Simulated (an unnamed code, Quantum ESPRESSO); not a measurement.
**Si [001], diamond: uniaxial strain and lateral response**

The c axis is held at a set length while the cell relaxes sideways. How do the lateral strain and the stress follow? The strained cell has c along the load; unstrained it is a = 3.8411 Å, b = 3.8411 Å, c = 5.4322 Å, α = 90.00°, β = 90.00°, γ = 90.00°, with 4 atoms.

Calculated with Quantum ESPRESSO 7.5, PBEsol, GBRV 1.5 ultrasoft potentials, cutoff 680 eV, Fermi–Dirac smearing 0.02 eV, k-mesh 7×7×5, no spin polarisation, no spin-orbit coupling.

Relaxed positions at 0 %:

```csv
atom,x,y,z
Si,0.0000,0.0000,0.5000
Si,0.5000,0.0000,0.7500
Si,0.5000,0.5000,0.0000
Si,0.0000,0.5000,0.2500
```

```
ε_c (%)   a (Å)   c (Å)  ε_a (%)  σ (GPa, tension positive)
     −3  3.8768  5.2692    0.930                      −3.27
     −2  3.8646  5.3235    0.611                      −2.24
      0  3.8418  5.4322    0.017                       0.10
      1  3.8315  5.4865   −0.250                       1.34
      2  3.8212  5.5408   −0.518                       2.60
      3  3.8114  5.5951   −0.773                       3.90
```

**Question.** Fit both responses and give the free strain and the stress at −1 %, a row left out above.

Least squares with y = y0 + y1 ε + y2 ε² (ε in %) gives ε_a = 0.021 + (−0.2831) ε + (0.0064) ε² and σ = 0.10 + (1.200) ε + (0.023) ε² GPa. The linear terms put the ratio of free to applied strain at −0.283 and the Young modulus at 120 GPa.

At −1 % the free strain comes out as 0.311 %. The run itself gives 0.312 %, so the estimate misses by 0.001 %; the fitted rows themselves lie up to 0.005 % off the law.

The stress comes out as −1.08 GPa. The run itself gives −1.09 GPa, so the estimate misses by 0.01 GPa, a rounding's worth.

Along a cube axis ν = C12/(C11 + C12) and Y = (C11 − C12)(C11 + 2C12)/(C11 + C12), so C11 = Y(1 − ν)/[(1 + ν)(1 − 2ν)] = 155 GPa and C12 = 61 GPa. Measured: 165.7 and 63.9 GPa (arxiv:1007.2730).

The positive ε² term means that the crystal stiffens in tension.

The same fit over all rows at other levels or in other programs gives the strain ratio = −0.284 with PBEsol (unnamed code) and −0.282 with PBEsol (Quantum ESPRESSO, PseudoDojo).

Wall times in the study that this comes from, which may hold more runs than are used here (PBEsol, Si), on shared hosts:

| program | run | atoms | k-mesh | cutoff | hardware | runs | wall time |
| --- | --- | --- | --- | --- | --- | --- | --- |
| unnamed code | cell relaxation | 2 | 9×9×9 | 600 eV | 4 threads of Arm Neoverse V1 | 1 | 1.3 s |
| unnamed code | cell relaxation and bands | 4 | 7×7×5 | 600 eV | 4 threads of Arm Neoverse V1 | 7 | 3.4 to 4.8 s each |

[Logs are printed without paths, hosts, clocks, repeated set-up lines and the standing remarks that a program may print on its own settings, such as how far it seeks lower states.]
